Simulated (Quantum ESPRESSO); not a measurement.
# Bands by layer and vacuum level of the (100) face of wurtzite AlN (12-atom slab), part 2 of 5

Wanted: the bands by layer, the work function or ionisation potential, and valence spectra of the (100) face of wurtzite AlN (12-atom slab).

Quantum ESPRESSO 7.5; DFT, PBEsol, plane waves, ultrasoft GBRV pseudopotentials, scalar-relativistic.

So far, gap on the k-mesh (eV): step 2 (relaxation) 2.50.

**3. Self-consistent run**

The self-consistent run comes first.

File scf.in:

```
&control
  calculation = 'scf'
  prefix = 'pes'
  outdir = './tmp'
  pseudo_dir = './pp'
  tprnfor = .true.
/
&system
  ibrav = 0
  nat = 12
  ntyp = 2
  ecutwfc = 40.0
  ecutrho = 200.0
  occupations = 'smearing'
  nbnd = 35
  smearing = 'fd'
  degauss = 0.00147
/
&electrons
  conv_thr = 7.2e-08
  mixing_beta = 0.3
  electron_maxstep = 120
  mixing_mode = 'local-TF'
/
ATOMIC_SPECIES
N 14.0070 n_pbesol_v1.2.uspp.F.UPF
Al 26.9815 al_pbesol_v1.uspp.F.UPF
CELL_PARAMETERS angstrom
 3.112999760 0.000000000 0.000000000
 0.000000000 4.980998850 0.000000000
 0.000000000 0.000000000 19.290518620
ATOMIC_POSITIONS crystal
N 0.500000000 0.124698310 0.661211260
Al 0.500000000 0.477593850 0.651201750
Al 1.000000000 0.008914350 0.620792870
N 1.000000000 0.627288730 0.618478340
Al 1.000000000 0.500000000 0.523292420
N 1.000000000 0.120000000 0.523292420
Al 0.500000000 0.000000000 0.476707580
N 0.500000000 0.620000000 0.476707580
Al 0.500000000 0.508914350 0.379207130
N 0.500000000 0.127288730 0.381521660
N 1.000000000 0.624698310 0.338788740
Al 1.000000000 -0.022406150 0.348798250
K_POINTS automatic
8 6 1 0 0 0
```

Started as:

```sh
> OMP_NUM_THREADS=1 mpirun -n 4 pw.x -nk 4 -in scf.in > scf.out
```

What it wrote:

```text
[banner, memory and clock lines left out]
Program PWSCF v.7.5 starts

          URL

     Message from routine setup:
     using ibrav=0 with symmetry is DISCOURAGED, use correct ibrav instead

     G-vector sticks info

     bravais-lattice index     =            0
     lattice parameter (alat)  =       5.8827  a.u.
     unit-cell volume          =    2018.5338 (a.u.)^3
     number of atoms/cell      =           12
     number of atomic types    =            2
     number of electrons       =        48.00
     number of Kohn-Sham states=           35
     kinetic-energy cutoff     =      40.0000  Ry
     charge density cutoff     =     200.0000  Ry
     scf convergence threshold =      7.2E-08
     mixing beta               =       0.3000
     number of iterations used =            8  local-TF  mixing
     Exchange-correlation= SLA  PW   PSX  PSC
                           (   1   4  10   8   0   0   0)

     celldm(1)=   5.882717  celldm(2)=   0.000000  celldm(3)=   0.000000
     celldm(4)=   0.000000  celldm(5)=   0.000000  celldm(6)=   0.000000

     crystal axes: (cart. coord. in units of alat)
               a(1) = (   1.000000   0.000000   0.000000 )
               a(2) = (   0.000000   1.600064   0.000000 )
               a(3) = (   0.000000   0.000000   6.196762 )

     reciprocal axes: (cart. coord. in units 2 pi/alat)
               b(1) = (  1.000000  0.000000  0.000000 )
               b(2) = (  0.000000  0.624975  0.000000 )
               b(3) = (  0.000000  0.000000  0.161375 )

     PseudoPot. # 1 for N  read from file:
     ./pp/n_pbesol_v1.2.uspp.F.UPF
     Pseudo is Ultrasoft + core correction, Zval =  5.0
     Generated by new atomic code, or converted to UPF format
     Using radial grid of  729 points,  4 beta functions with:
                l(1) =   0
                l(2) =   0
                l(3) =   1
                l(4) =   1
     Q(r) pseudized with  8 coefficients,  rinner =    0.900   0.900   0.900

     PseudoPot. # 2 for Al read from file:
     ./pp/al_pbesol_v1.uspp.F.UPF
     Pseudo is Ultrasoft + core correction, Zval =  3.0
     Generated by new atomic code, or converted to UPF format
     Using radial grid of  893 points,  3 beta functions with:
                l(1) =   0
                l(2) =   1
                l(3) =   2
     Q(r) pseudized with  8 coefficients,  rinner =    0.900   0.900   0.900
                                                       0.900   0.900

     atomic species   valence    mass     pseudopotential
     N                 5.00    14.00700     N ( 1.00)
     Al                3.00    26.98150     Al( 1.00)

      4 Sym. Ops. (no inversion) found ( 2 have fractional translation)

   Cartesian axes

     site n.     atom                  positions (alat units)
         1        N      tau(   1) = (   0.5000000   0.1995253   4.0973688  )
         2        Al     tau(   2) = (   0.5000000   0.7641807   4.0353423  )
         3        Al     tau(   3) = (   1.0000000   0.0142635   3.8469057  )
         4        N      tau(   4) = (   1.0000000   1.0037021   3.8325631  )
         5        Al     tau(   5) = (   1.0000000   0.8000320   3.2427186  )
         6        N      tau(   6) = (   1.0000000   0.1920077   3.2427186  )
         7        Al     tau(   7) = (   0.5000000   0.0000000   2.9540434  )
         8        N      tau(   8) = (   0.5000000   0.9920397   2.9540434  )
         9        Al     tau(   9) = (   0.5000000   0.8142955   2.3498563  )
        10        N      tau(  10) = (   0.5000000   0.2036701   2.3641989  )
        11        N      tau(  11) = (   1.0000000   0.9995573   2.0993932  )
        12        Al     tau(  12) = (   1.0000000  -0.0358513   2.1614197  )

     number of k points=    20  Fermi-Dirac smearing, width (Ry)=  0.0015
                       cart. coord. in units 2pi/alat
        k(    1) = (   0.0000000   0.0000000   0.0000000), wk =   0.0416667
        k(    2) = (   0.0000000   0.1041625   0.0000000), wk =   0.0833333
        k(    3) = (   0.0000000   0.2083250   0.0000000), wk =   0.0833333
        k(    4) = (   0.0000000  -0.3124875   0.0000000), wk =   0.0416667
        k(    5) = (   0.1250000   0.0000000   0.0000000), wk =   0.0833333
        k(    6) = (   0.1250000   0.1041625   0.0000000), wk =   0.1666667
        k(    7) = (   0.1250000   0.2083250   0.0000000), wk =   0.1666667
        k(    8) = (   0.1250000  -0.3124875   0.0000000), wk =   0.0833333
        k(    9) = (   0.2500000   0.0000000   0.0000000), wk =   0.0833333
        k(   10) = (   0.2500000   0.1041625   0.0000000), wk =   0.1666667
        k(   11) = (   0.2500000   0.2083250   0.0000000), wk =   0.1666667
        k(   12) = (   0.2500000  -0.3124875   0.0000000), wk =   0.0833333
        k(   13) = (   0.3750000   0.0000000   0.0000000), wk =   0.0833333
        k(   14) = (   0.3750000   0.1041625   0.0000000), wk =   0.1666667
        k(   15) = (   0.3750000   0.2083250   0.0000000), wk =   0.1666667
        k(   16) = (   0.3750000  -0.3124875   0.0000000), wk =   0.0833333
        k(   17) = (  -0.5000000   0.0000000   0.0000000), wk =   0.0416667
        k(   18) = (  -0.5000000   0.1041625   0.0000000), wk =   0.0833333
        k(   19) = (  -0.5000000   0.2083250   0.0000000), wk =   0.0833333
        k(   20) = (  -0.5000000  -0.3124875   0.0000000), wk =   0.0416667

     Dense  grid:    96281 G-vectors     FFT dimensions: (  30,  48, 180)

     Smooth grid:    68985 G-vectors     FFT dimensions: (  24,  40, 150)

     Initial potential from superposition of free atoms

     starting charge      47.9858, renormalised to      48.0000

     negative rho (up, down):  1.684E-04 0.000E+00
     Starting wfcs are   48 randomized atomic wfcs

     per-process dynamical memory:    98.5 Mb

     Self-consistent Calculation

     iteration #  1     ecut=    40.00 Ry     beta= 0.30
     Davidson diagonalization with overlap
     ethr =  1.00E-02,  avg # of iterations =  3.2

     negative rho (up, down):  1.058E-07 0.000E+00

     total energy              =    -161.90564345 Ry
     estimated scf accuracy    <       4.20299958 Ry

     iteration #  2     ecut=    40.00 Ry     beta= 0.30
     Davidson diagonalization with overlap
     ethr =  8.76E-03,  avg # of iterations =  1.0

     total energy              =    -161.26852724 Ry
     estimated scf accuracy    <       1.80633087 Ry

     iteration #  3     ecut=    40.00 Ry     beta= 0.30
     Davidson diagonalization with overlap
     ethr =  3.76E-03,  avg # of iterations =  2.0

     total energy              =    -161.52803033 Ry
[...]
estimated scf accuracy    <       0.00097832 Ry

     iteration # 12     ecut=    40.00 Ry     beta= 0.30
     Davidson diagonalization with overlap
     ethr =  2.04E-06,  avg # of iterations =  7.1

     negative rho (up, down):  1.309E-03 0.000E+00

     total energy              =    -161.49821535 Ry
     estimated scf accuracy    <       0.00025038 Ry

     iteration # 13     ecut=    40.00 Ry     beta= 0.30
     Davidson diagonalization with overlap
     ethr =  5.22E-07,  avg # of iterations =  4.6

     negative rho (up, down):  1.428E-03 0.000E+00

     total energy              =    -161.49825077 Ry
     estimated scf accuracy    <       0.00005911 Ry

     iteration # 14     ecut=    40.00 Ry     beta= 0.30
     Davidson diagonalization with overlap
     ethr =  1.23E-07,  avg # of iterations =  3.1

     negative rho (up, down):  1.051E-03 0.000E+00

     total energy              =    -161.49825477 Ry
     estimated scf accuracy    <       0.00001950 Ry

     iteration # 15     ecut=    40.00 Ry     beta= 0.30
     Davidson diagonalization with overlap
     ethr =  4.06E-08,  avg # of iterations =  2.4

     negative rho (up, down):  5.303E-04 0.000E+00

     total energy              =    -161.49825585 Ry
     estimated scf accuracy    <       0.00000348 Ry

     iteration # 16     ecut=    40.00 Ry     beta= 0.30
     Davidson diagonalization with overlap
     ethr =  7.24E-09,  avg # of iterations =  5.2

     negative rho (up, down):  5.238E-04 0.000E+00

     total energy              =    -161.49825622 Ry
     estimated scf accuracy    <       0.00000133 Ry

     iteration # 17     ecut=    40.00 Ry     beta= 0.30
     Davidson diagonalization with overlap
     ethr =  2.78E-09,  avg # of iterations =  2.0

     negative rho (up, down):  5.460E-04 0.000E+00

     total energy              =    -161.49825640 Ry
     estimated scf accuracy    <       0.00000012 Ry

     iteration # 18     ecut=    40.00 Ry     beta= 0.30
     Davidson diagonalization with overlap
     ethr =  2.52E-10,  avg # of iterations =  1.5

     negative rho (up, down):  4.883E-04 0.000E+00

     End of self-consistent calculation

          k = 0.0000 0.0000 0.0000 (  8565 PWs)   bands (ev):

   -15.5248 -15.0028 -13.9582 -13.2012 -12.6593 -12.4022  -6.3391  -5.5517
    -5.5488  -4.2259  -4.1795  -3.5041  -2.7166  -2.5036  -2.3305  -1.6180
    -1.4252  -1.2014  -0.9509  -0.7107  -0.6250  -0.5209  -0.4190  -0.2511
     2.3101   2.9522   4.8027   5.1505   5.2750   5.7686   5.8201   6.4145
     6.5381   6.8041   7.3025

          k = 0.0000 0.1042 0.0000 (  8595 PWs)   bands (ev):

   -15.4286 -14.9357 -13.9265 -13.3865 -12.7684 -12.4826  -6.0156  -5.6706
    -5.3859  -4.4200  -3.7764  -3.3422  -2.6619  -2.6590  -2.4707  -1.5885
    -1.3431  -1.1618  -1.1333  -1.0401  -0.6702  -0.5762  -0.4723  -0.3083
     2.6273   3.0545   4.6757   5.1936   5.2416   5.7122   5.7751   6.3806
     6.6202   6.9151   7.4810

          k = 0.0000 0.2083 0.0000 (  8587 PWs)   bands (ev):

   -15.1626 -14.7925 -13.9009 -13.7784 -12.9443 -12.6871  -5.7980  -5.2037
    -5.0656  -4.6887  -3.3082  -2.8777  -2.8249  -2.5269  -2.4061  -2.3737
    -1.5191  -1.3161  -1.2803  -1.2443  -0.7440  -0.6019  -0.6009  -0.3746
     3.0198   3.1806   4.6041   5.1308   5.6360   5.8138   5.9041   6.5179
     6.6489   7.0134   7.6682

          k = 0.0000-0.3125 0.0000 (  8586 PWs)   bands (ev):

   -14.8433 -14.8433 -13.9654 -13.9654 -12.9040 -12.9040  -5.5711  -5.5711
    -4.3193  -4.3193  -3.5482  -3.5482  -2.4079  -2.4079  -2.1858  -2.1858
    -1.7361  -1.7361  -1.4223  -1.4223  -0.7250  -0.7250  -0.4764  -0.4764
     3.1545   3.1545   4.9767   4.9767   6.0213   6.0213   6.1928   6.1928
     6.7334   6.7334   7.4563

          k = 0.1250 0.0000 0.0000 (  8608 PWs)   bands (ev):

[...]
7.0005   7.2235   7.7056

          k = 0.1250 0.1042 0.0000 (  8606 PWs)   bands (ev):

[...]
7.0600   7.3005   7.7619

          k = 0.1250 0.2083 0.0000 (  8613 PWs)   bands (ev):

[...]
6.9508   7.2280   7.8997

          k = 0.1250-0.3125 0.0000 (  8592 PWs)   bands (ev):

[...]
6.9724   6.9724   7.6489

          k = 0.2500 0.0000 0.0000 (  8656 PWs)   bands (ev):

[...]
7.4247   7.8717   8.0109

          k = 0.2500 0.1042 0.0000 (  8650 PWs)   bands (ev):

[...]
7.4149   7.6589   7.9156

          k = 0.2500 0.2083 0.0000 (  8616 PWs)   bands (ev):

[...]
7.0963   7.5296   7.9761

          k = 0.2500-0.3125 0.0000 (  8606 PWs)   bands (ev):

[...]
7.6021   7.6024   7.9075

          k = 0.3750 0.0000 0.0000 (  8648 PWs)   bands (ev):

[...]
7.5074   7.8064   7.8088

          k = 0.3750 0.1042 0.0000 (  8652 PWs)   bands (ev):

[...]
7.4197   7.7033   7.8249

          k = 0.3750 0.2083 0.0000 (  8655 PWs)   bands (ev):

[...]
7.3255   7.8648   7.9233

          k = 0.3750-0.3125 0.0000 (  8622 PWs)   bands (ev):

[...]
7.8099   7.8100   8.4862

          k =-0.5000 0.0000 0.0000 (  8712 PWs)   bands (ev):

[...]
7.5865   7.5865   8.3398

          k =-0.5000 0.1042 0.0000 (  8648 PWs)   bands (ev):

[...]
7.4075   7.4076   8.7769

          k =-0.5000 0.2083 0.0000 (  8636 PWs)   bands (ev):

   -13.9361 -13.9361 -13.0813 -13.0813 -12.3267 -12.3267  -6.1512  -6.1512
    -5.6329  -5.6329  -5.1957  -5.1957  -3.2265  -3.2265  -2.5344  -2.5344
    -2.1762  -2.1762  -1.6628  -1.6628  -1.4510  -1.4510  -0.2856  -0.2856
     3.5626   3.5626   5.2706   5.2706   5.8371   5.8371   6.4543   6.4543
     7.5280   7.5281   8.7431

          k =-0.5000-0.3125 0.0000 (  8636 PWs)   bands (ev):

   -13.8865 -13.8865 -13.1223 -13.1223 -12.3122 -12.3122  -6.2321  -6.2321
    -5.7320  -5.7320  -5.4667  -5.4667  -3.0695  -3.0695  -2.4079  -2.4079
    -1.8640  -1.8640  -1.7010  -1.7010  -1.3323  -1.3323  -0.2463  -0.2463
     3.6573   3.6573   5.0775   5.0775   5.7808   5.7808   6.1935   6.1935
     7.7068   7.7068   8.9568

     the Fermi energy is     1.3813 ev

!    total energy              =    -161.49825652 Ry
     estimated scf accuracy    <       0.00000006 Ry
     smearing contrib. (-TS)   =       0.00000000 Ry
     internal energy E=F+TS    =    -161.49825652 Ry

     The total energy is F=E-TS. E is the sum of the following terms:
     one-electron contribution =   -1129.46409478 Ry
     hartree contribution      =     582.31063833 Ry
     xc contribution           =     -58.48418789 Ry
     ewald contribution        =     444.13938781 Ry

     convergence has been achieved in  18 iterations

     negative rho (up, down):  4.883E-04 0.000E+00

     Forces acting on atoms (cartesian axes, Ry/au):

     atom    1 type  1   force =     0.00000000    0.00004931    0.00002856
     atom    2 type  2   force =    -0.00000000   -0.00031406    0.00012657
     atom    3 type  2   force =     0.00000000   -0.00058311    0.00050133
     atom    4 type  1   force =     0.00000000   -0.00047590   -0.00015108
     atom    5 type  2   force =     0.00000000    0.00682271   -0.02909641
     atom    6 type  1   force =     0.00000000   -0.00549894   -0.01123575
     atom    7 type  2   force =    -0.00000000    0.00682271    0.02909641
     atom    8 type  1   force =     0.00000000   -0.00549894    0.01123575
     atom    9 type  2   force =     0.00000000   -0.00058311   -0.00050133
     atom   10 type  1   force =     0.00000000   -0.00047590    0.00015108
     atom   11 type  1   force =    -0.00000000    0.00004931   -0.00002856
     atom   12 type  2   force =     0.00000000   -0.00031406   -0.00012657

     Total force =     0.045839     Total SCF correction =     0.000187

     XML data file, charge density, pseudopotentials, collected wavefunctions

                                        0.00s GPU  (     462 calls)
```

Elapsed: 86 s, on 4 MPI ranks of Intel Xeon at 2.70GHz, shared host; 5.7 min of CPU time.

This step gave:

| Property | Result |
| --- | --- |
| free energy | -2197.2957 eV |

**4. Planar potential and vacuum level**

pp.x writes the bare plus Hartree potential and average.x takes its planar mean, whose flat part in the vacuum is the vacuum level.

File pp.in:

```
&inputpp
  prefix = 'pes'
  outdir = './tmp'
  filplot = 'v.dat'
  plot_num = 11
/
```

File average.in:

```
1
v.dat
1.0
400
3
3.779
```

Started as:

```sh
> OMP_NUM_THREADS=1 pp.x -in pp.in > pp.out
> OMP_NUM_THREADS=1 average.x < average.in > average.out
```

What it wrote:

```text
[banner, memory and clock lines left out]
Program POST-PROC v.7.5 starts

          URL

     ./tmp/pes.save/

     IMPORTANT: XC functional enforced from input :
     Exchange-correlation= PBESOL
                           (   1   4  10   8   0   0   0)
     Any further DFT definition will be discarded
     Please, verify this is what you really want

     G-vector sticks info

     negative rho (up, down):  4.883E-04 0.000E+00

     Calling punch_plot, plot_num =  11
     Writing data to file  v.dat
     Message from routine chdens:
     namelist plot not found or invalid, exiting
```

Run time: 3.8 s. Hardware: 1 MPI rank.

This step gave:

- ionisation potential, upper face: 5.608 eV
- upper vacuum level less the lowest empty level (Kohn–Sham affinity): 3.11 eV
- ionisation potential, lower face: 5.608 eV

The planar mean, electrostatic potential oscillates, so the rows of the table below give means over windows of 0.5 Å about each position, cut where the curve ends. Its maxima inside the range that stand out by 2 % of the span (Å: eV): 8.29: 0.962, 9.65: -8.72, 11.00: 0.962. Its minima: 7.23: -12.5, 9.26: -10.2, 10.03: -10.2, 12.06: -12.5.

From the valence-band maximum. Table of planar mean, electrostatic potential by z; means over each step:

```tsv
z (Å)	planar mean, electrostatic potential (eV)
0.0	5.61
0.5	5.61
1.0	5.61
1.5	5.61
2.0	5.61
2.5	5.61
3.0	5.61
3.5	5.60
4.0	5.59
4.5	5.52
5.0	5.27
5.5	4.25
6.0	-0.0175
6.5	-8.96
7.0	-11.9
7.5	-9.32
8.0	-0.959
8.5	-0.335
9.0	-7.37
9.5	-9.36
10.0	-9.64
10.5	-4.06
11.0	0.561
11.5	-4.03
12.0	-11.6
12.5	-11.3
13.0	-5.36
13.5	2.50
14.0	4.85
14.5	5.42
15.0	5.56
15.5	5.60
16.0	5.61
16.5	5.61
17.0	5.61
17.5	5.61
18.0	5.61
18.5	5.61
19.0	5.61
```

(Part 2 of 5 ends here.)

[Logs are printed without paths, hosts, clocks, repeated set-up lines and the standing remarks that a program may print on its own settings, such as how far it seeks lower states.]

[Hosts, paths, dates, database ids (printed as entryN), source tags and the programs' standing remarks are cut or masked in the printed files.]

[Maps of the electrostatic potential energy from the unnamed code leave out the sawtooth potential of an applied field or a dipole correction, so their vacuum need not be flat; work functions include it.]
